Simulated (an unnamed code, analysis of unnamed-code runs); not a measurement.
## V_O in MgO (Fm-3m): charge-transition levels and formation energies

Charge states of V_O in MgO (Fm-3m), set against the band edges. Model: a cell of 54 host atoms with 1 O taken out.

Calculated with the unnamed code; place-levels on PBEsol runs: charge-transition levels and formation energies with image-charge correction and potential alignment at the atomic sites; PAW set soft_1.

Experimental background.

“Electronic structure of alkaline earth and post-transition metal oxides” (2009, arxiv:0908.1581) quotes from earlier work for MgO, rocksalt (bulk crystal): band gap (literature experimental gap) 7.83 eV [Literature value based on experiment; other listed experimental values range from 7.7 to …].

This is a report of a sequence of runs, with most program output left out.

### 1. Set-up

The cell holds 53 atoms: 27 Mg and 26 O. Cell: a = 8.941 Å, b = 8.941 Å, c = 8.941 Å, α = 60.0°, β = 60.0°, γ = 60.0°. It derives from MgO (space group Fm-3m). Nearest the centre at fractional (0.500, 0.500, 0.500): Mg28 at 2.11 Å, Mg32 at 2.11 Å, Mg44 at 2.11 Å, Mg34 at 2.11 Å, Mg50 at 2.11 Å, Mg46 at 2.11 Å, O12 at 2.98 Å, O16 at 2.98 Å.

Coordinates:

```xyz
53
Lattice="0.0000 6.3223 6.3223 6.3223 0.0000 6.3223 6.3223 6.3223 0.0000" Properties=species:S:1:pos:R:3 pbc="T T T"
Mg    0.0000    0.0000    0.0000
O     2.1074    2.1074    2.1074
Mg    2.1074    2.1074    0.0000
O     4.2149    4.2149    2.1074
Mg    4.2149    4.2149    0.0000
O     6.3223    6.3223    2.1074
Mg    2.1074    0.0000    2.1074
O     4.2149    2.1074    4.2149
Mg    4.2149    2.1074    2.1074
O     6.3223    4.2149    4.2149
Mg    6.3223    4.2149    2.1074
O     8.4297    6.3223    4.2149
Mg    4.2149    0.0000    4.2149
O     6.3223    2.1074    6.3223
Mg    6.3223    2.1074    4.2149
O     8.4297    4.2149    6.3223
Mg    8.4297    4.2149    4.2149
O    10.5372    6.3223    6.3223
Mg    0.0000    2.1074    2.1074
O     2.1074    4.2149    4.2149
Mg    2.1074    4.2149    2.1074
O     4.2149    6.3223    4.2149
Mg    4.2149    6.3223    2.1074
O     6.3223    8.4297    4.2149
Mg    2.1074    2.1074    4.2149
O     4.2149    4.2149    6.3223
Mg    4.2149    4.2149    4.2149
Mg    6.3223    6.3223    4.2149
O     8.4297    8.4297    6.3223
Mg    4.2149    2.1074    6.3223
O     6.3223    4.2149    8.4297
Mg    6.3223    4.2149    6.3223
O     8.4297    6.3223    8.4297
Mg    8.4297    6.3223    6.3223
O    10.5372    8.4297    8.4297
Mg    0.0000    4.2149    4.2149
O     2.1074    6.3223    6.3223
Mg    2.1074    6.3223    4.2149
O     4.2149    8.4297    6.3223
Mg    4.2149    8.4297    4.2149
O     6.3223   10.5372    6.3223
Mg    2.1074    4.2149    6.3223
O     4.2149    6.3223    8.4297
Mg    4.2149    6.3223    6.3223
O     6.3223    8.4297    8.4297
Mg    6.3223    8.4297    6.3223
O     8.4297   10.5372    8.4297
Mg    4.2149    4.2149    8.4297
O     6.3223    6.3223   10.5372
Mg    6.3223    6.3223    8.4297
O     8.4297    8.4297   10.5372
Mg    8.4297    8.4297    8.4297
O    10.5372   10.5372   10.5372
```

Screening for the image-charge correction: ε∞ = 3.24, ε0 = 10.37, from a response run on this crystal (DFPT, PBEsol) at that run's own cell.

The cell's shortest repeat is 8.9 Å.

### 2. The runs of each charge state

Levels follow from differences of total energies between charge states, each relaxed by itself.

Each atom starts 0.05 Å or so off its site in a random direction: a symmetric start keeps its symmetry, and would miss off-centre moves and Jahn–Teller distortions. Forces are taken at the zone centre alone. The cell holds 1 electron fewer than the neutral one, with a uniform background that keeps it neutral on the whole. The electron count is odd, so at least one spin is unpaired; this run locks the moment at 1 μB.

The sampling was tested on the host first: at the k-points planned (1x1x1 Gamma-centred) its energy lies 0.048 eV an atom from the dense-mesh value, so the final energies take a denser sampling.

One of the inputs; charge, spin and start change from state to state.

File qp1_M1.relax_smeared/input.yaml:

```yaml
crystal:
  lattice:
    - [0.0, 2.10743285, 2.10743285]
    - [2.10743285, 0.0, 2.10743285]
    - [2.10743285, 2.10743285, 0.0]
  atoms:
    - { symbol: Mg, position: [0.0, 0.0, 0.0] }
    - { symbol: O, position: [0.5, 0.5, 0.5] }
  supercell: [3, 3, 3]
  defects: [{ vacancy: 27 }]
total_charge: 1
basis:
  ecutwfc: 420
  xc_grid: 2
hamiltonian:
  xc: pbesol
  pseudopotentials: { kind: paw, paw: { folder: soft_1 }, xc_functional: pbe }
kpoints:
  mp_grid: { grid: [1, 1, 1] }
magnetization:
  spin_polarized: true
  initial_magnetization: 1
  spin_locking: { lock_magnetization: hard }
scf:
  occupations: { method: fermi_dirac, width: 0.01 }
  max_iter: 100
output:
  forces: true
  charged_corrections: { epsilon: 3.24, static_epsilon: 10.37 }
relax:
  f_tol: 0.01
  max_steps: 80
  random_displacement: { amplitude: 0.05, seed: 4053 }
checkpoint:
  write: "../qp1_M1.relax_smeared.run"
  compress: false
  write_wavefunctions: true
  write_every: 100000
```

The run is started by

```console
dft run input.yaml --threads 4 --pin off --max-ram 11304MiB --backend cpu --events-out ev --progress --plain --runs-dir out
```

The relaxed structure is kept and the sampling changed to a 2×2×2 shifted mesh.

The run of this state that the levels use, under PBEsol:

File qp1_M1.point/input.yaml:

```yaml
crystal:
  checkpoint: "../qp1_M1.relax_smeared.run"
  host: checkpoint
total_charge: 1
basis:
  ecutwfc: 420
  xc_grid: 2
hamiltonian:
  xc: pbesol
  pseudopotentials: { kind: paw, paw: { folder: soft_1 }, xc_functional: pbe }
kpoints:
  mp_grid: { grid: [2, 2, 2], shift: [0.5, 0.5, 0.5] }
magnetization:
  spin_polarized: true
  initial_magnetization: 1
  spin_locking: { lock_magnetization: hard }
scf:
  occupations: { method: fermi_dirac, width: 0.01 }
  max_iter: 100
output:
  forces: true
  eigenvalues: true
  charged_corrections:
    epsilon: 3.24
    static_epsilon: 10.37
    defect_position: [0.5, 0.5, 0.5]
  eigenstates: { localisation: true }
  populations: true
  efg: {}
checkpoint:
  read: "../qp1_M1.relax_smeared.run"
  write: "../qp1_M1.point.run"
  compress: false
  write_wavefunctions: false
  write_every: 100000
```

Relaxations under PBEsol at the zone centre alone; times on 4 threads of Arm Neoverse V1, shared host:

| charge | moment (μB) | occupations | outcome | steps | largest displacement against the far atoms (Å) | time |
| --- | --- | --- | --- | --- | --- | --- |
| 0 | 0 | fermi-dirac | converged | 5 | 0.02 | 14 s |
| +1 | 1 | fermi-dirac | converged | 5 | 0.11 | 26 s |
| +2 | 0 | fermi-dirac | converged | 5 | 0.19 | 16 s |

Single points under PBEsol at a 2×2×2 shifted mesh; times on 4 threads of Arm Neoverse V1, shared host:

| charge | moment (μB) | occupations | outcome | time |
| --- | --- | --- | --- | --- |
| 0 | 0 | fermi-dirac | converged | 38 s |
| +1 | 1 | fermi-dirac | converged | 29 s |
| +2 | 0 | fermi-dirac | converged | 33 s |

Distances (Å) from the ideal centre to the nearest atoms after relaxation with PBEsol:

| charge | moment (μB) | 1. | 2. | 3. | 4. | 5. | 6. |
| --- | --- | --- | --- | --- | --- | --- | --- |
| 0 | 0 | Mg 2.13 | Mg 2.13 | Mg 2.13 | Mg 2.13 | Mg 2.13 | Mg 2.13 |
| +1 | 1 | Mg 2.21 | Mg 2.21 | Mg 2.21 | Mg 2.21 | Mg 2.22 | Mg 2.22 |
| +2 | 0 | Mg 2.29 | Mg 2.29 | Mg 2.29 | Mg 2.30 | Mg 2.30 | Mg 2.30 |

### 3. Levels against the band edges, PBEsol

A charged cell interacts with its images and the background, and its potential has another zero than the host's. place-levels removes the first by a point-charge model, screened by the static dielectric constant since the ions have relaxed around the charge, and the second by comparing potentials at atoms far from the defect.

The host is a run of the defect-free crystal in the same cutoffs, grids and k-points, so that basis and sampling errors cancel in part in the differences. The host is run in a cell of 2 atoms on a matching mesh. Its band edges are searched through the zone by a band path, so the gap is smaller than, or equal to, that on the mesh. Chemical potentials are energies per atom of O (O2 molecule), run with the same functional and cutoff.

File levels.point.yaml:

```yaml
host:
  run: host.point.run
states: [q0.point.run, qp1_M1.point.run, qp2.point.run]
geometry_from:
  q0.point.run: q0.relax_smeared.run
  qp1_M1.point.run: qp1_M1.relax_smeared.run
  qp2.point.run: qp2.relax_smeared.run
chemical_potentials:
  O:
    energy: -558.291301
    dataset: <sha256 of the dataset>
epsilon: 3.24
static_epsilon: 10.37
vertical:
  - { from: qp1_M1.point.run, to: qp1_M1.point_neutral.run }
  - { from: qp2.point.run, to: qp2.point_neutral.run }
```

The run is started by

```console
dft place-levels levels.point.yaml -- --threads 4 --pin off --max-ram 11304MiB
```

It took 0.31 s on 4 threads of Arm Neoverse V1, shared host.

Levels between the charges placed, in eV above the valence top:

|  | gap (eV) | (+2/+1) | (+1/0) |
| --- | --- | --- | --- |
| PBEsol | 4.62 | 1.47 | 2.58 |

Corrections by state:

| charge | moment (μB) | image terms and alignment (eV) | band filling (eV) | ε used | over the lowest of its charge, as the program ranks them, band filling apart (eV) |
| --- | --- | --- | --- | --- | --- |
| +2 | 0.0 | 0.651 | - | 10.37 | 0.000 |
| +1 | 1.0 | 0.085 | - | 10.37 | 0.000 |
| 0 | 0.0 | 0.000 | - | - | 0.000 |

The charged structures listed were also run neutral, and place-levels reads from each pair, by the potential or the spins, how wide the charge is by which they differ; that can be the carrier of either run.

| charge | rms radius (Å) | spread where it is widest against the cell (Å) | wide from (Å) | reading |
| --- | --- | --- | --- | --- |
| +2 | 1.6 | 0.93 | 1.26 | narrow |
| +1 | 1.4 | 0.83 | 1.26 | narrow |

The neutral runs of these pairs need not share the spin of the lowest neutral state, and very wide values only mean spread over the cell.

From the program's caveats on the states, each cut to its opening words:

- charge +2: it parts from the run that its charge is read beside by 2 carriers, of which the mean alone is read, by its potential at epsilon 3.24, taken for that of held [...]
- charge +2, +1 (1 μB), 0: its alignment with the host at atomic sites is doubtful: the cell is too small to show whether the defect's potential has decayed: take a larger one

The host's formation energy from the elements is -2.764 eV per atom; it sets how far the chemical potentials can move.

Limit set by the element alone; other compounds of these elements are not counted. Chemical potentials from the elements' reference states: Mg 0.00 eV, O -5.53 eV. Formation energies (Mg-rich), with the Fermi level at the valence top and at the conduction bottom (gap 4.62 eV):

| charge | at valence top (eV) | at conduction bottom (eV) | correction included (eV) |
| --- | --- | --- | --- |
| +2 | -2.79 | 6.45 | 0.65 |
| +1 | -1.32 | 3.30 | 0.09 |
| 0 | 1.26 | 1.26 | 0.00 |

```tsv
Fermi level (eV)	lowest formation energy (eV)
0.00	-2.79
0.42	-1.95
0.84	-1.11
1.26	-0.27
1.68	0.36
2.10	0.77
2.52	1.20
2.94	1.26
3.36	1.26
3.78	1.26
4.20	1.26
4.62	1.26
```

Limit set by the element alone; other compounds of these elements are not counted. Chemical potentials from the elements' reference states: O 0.00 eV, Mg -5.53 eV. Formation energy by charge state (O-rich; gap 4.62 eV):

| charge | at valence top (eV) | at conduction bottom (eV) | correction included (eV) |
| --- | --- | --- | --- |
| +2 | 2.74 | 11.98 | 0.65 |
| +1 | 4.20 | 8.83 | 0.09 |
| 0 | 6.79 | 6.79 | 0.00 |

```tsv
Fermi level (eV)	lowest formation energy (eV)
0.00	2.74
0.42	3.58
0.84	4.42
1.26	5.26
1.68	5.88
2.10	6.30
2.52	6.73
2.94	6.79
3.36	6.79
3.78	6.79
4.20	6.79
4.62	6.79
```

### 4. Effect of the sampling

The relaxations' own energies give the levels at their sampling, for comparison.

File levels.relax_mesh.yaml:

```yaml
host:
  run: host.relax.run
states: [q0.relax_smeared.run, qp1_M1.relax_smeared.run, qp2.relax_smeared.run]
chemical_potentials:
  O:
    energy: -558.291301
    dataset: <sha256 of the dataset>
```

The run is started by

```console
dft place-levels levels.relax_mesh.yaml -- --threads 4 --pin off --max-ram 11304MiB
```

It took 0.1 s on 4 threads.

Levels between neighbouring charges, in eV above the valence top:

|  | gap (eV) | (+2/+1) | (+1/0) |
| --- | --- | --- | --- |
| the zone centre alone | 4.57 | 0.96 | 2.06 |
| a 2×2×2 shifted mesh | 4.62 | 1.47 | 2.58 |

Going from the zone centre alone to a 2×2×2 shifted mesh moves the levels that carry no band-filling term by up to 0.52 eV and formation energies against the elements by up to 0.97 eV.

### 5. Summary of results

```json
{"gap of the host": "4.62 eV (PBEsol)", "level (plus 2/plus 1)": "1.47 eV above the valence top", "level (plus 1/0)": "2.58 eV above the valence top", "lowest of the charges placed, just above the valence top (0.02 eV)": "+2", "lowest of the charges placed, just below the conduction bottom (0.02 eV)": "0", "lowest formation energy at mid-gap of the charges run, Mg-rich": "0.99 eV", "lowest formation energy at mid-gap of the charges run, O-rich": "6.51 eV"}
```

**Reading.** Of the charges placed (0, +1 and +2), the lowest changes at 1.47 eV (+2/+1) and 2.58 eV (+1/0) above the valence top, in a gap of 4.62 eV. Charges above +2 and below 0 were not placed, so these runs say nothing of levels that involve them. States placed: +2 at 0 μB; +1 at 1 μB; 0 at 0 μB. Other spin states or structures, where not listed, weren't placed. Going from the zone centre alone to a 2×2×2 shifted mesh moves the levels that carry no band-filling term by up to 0.52 eV and formation energies against the elements by up to 0.97 eV. The program doubts the alignment of potentials for at least one state, a sign that the cell is small. Keep in mind: the images are only 8.9 Å apart; PBEsol makes the gap too small and tends to spread out bound carriers; where a gas molecule sets a chemical potential or the host's formation energy, its binding is uncorrected; force components of up to 0.20 eV/Å remain in a run at the final settings.

Comparison with the measured values:

| quantity | measured | PBEsol |
| --- | --- | --- |
| band gap (least gap of the host) (eV) | 7.83 | 4.62 (-3.21 eV) |

Measured values from arxiv:0908.1581 (2009).

**Verdict.** The band gap is off by -3.21 eV: a clear miss. Local and semilocal functionals usually give gaps below the measured ones. Zero-point and thermal motion shift the measured gap.

[Logs are printed without paths, hosts, clocks, repeated set-up lines and the standing remarks that a program may print on its own settings, such as how far it seeks lower states.]

[Hosts, paths, dates, database ids (printed as entryN), source tags and the programs' standing remarks are cut or masked in the printed files.]

[Where a table of states has a column of steps, it counts the stored structures, which are thinned; the runs took as many ionic steps or more.]

[A defect's name tells the site on which it was built; relaxed atoms can leave that site.]

[For some hosts the program warned that the k-mesh of the response run may be too coarse for force constants and the static dielectric constant; such warnings are not shown here.]
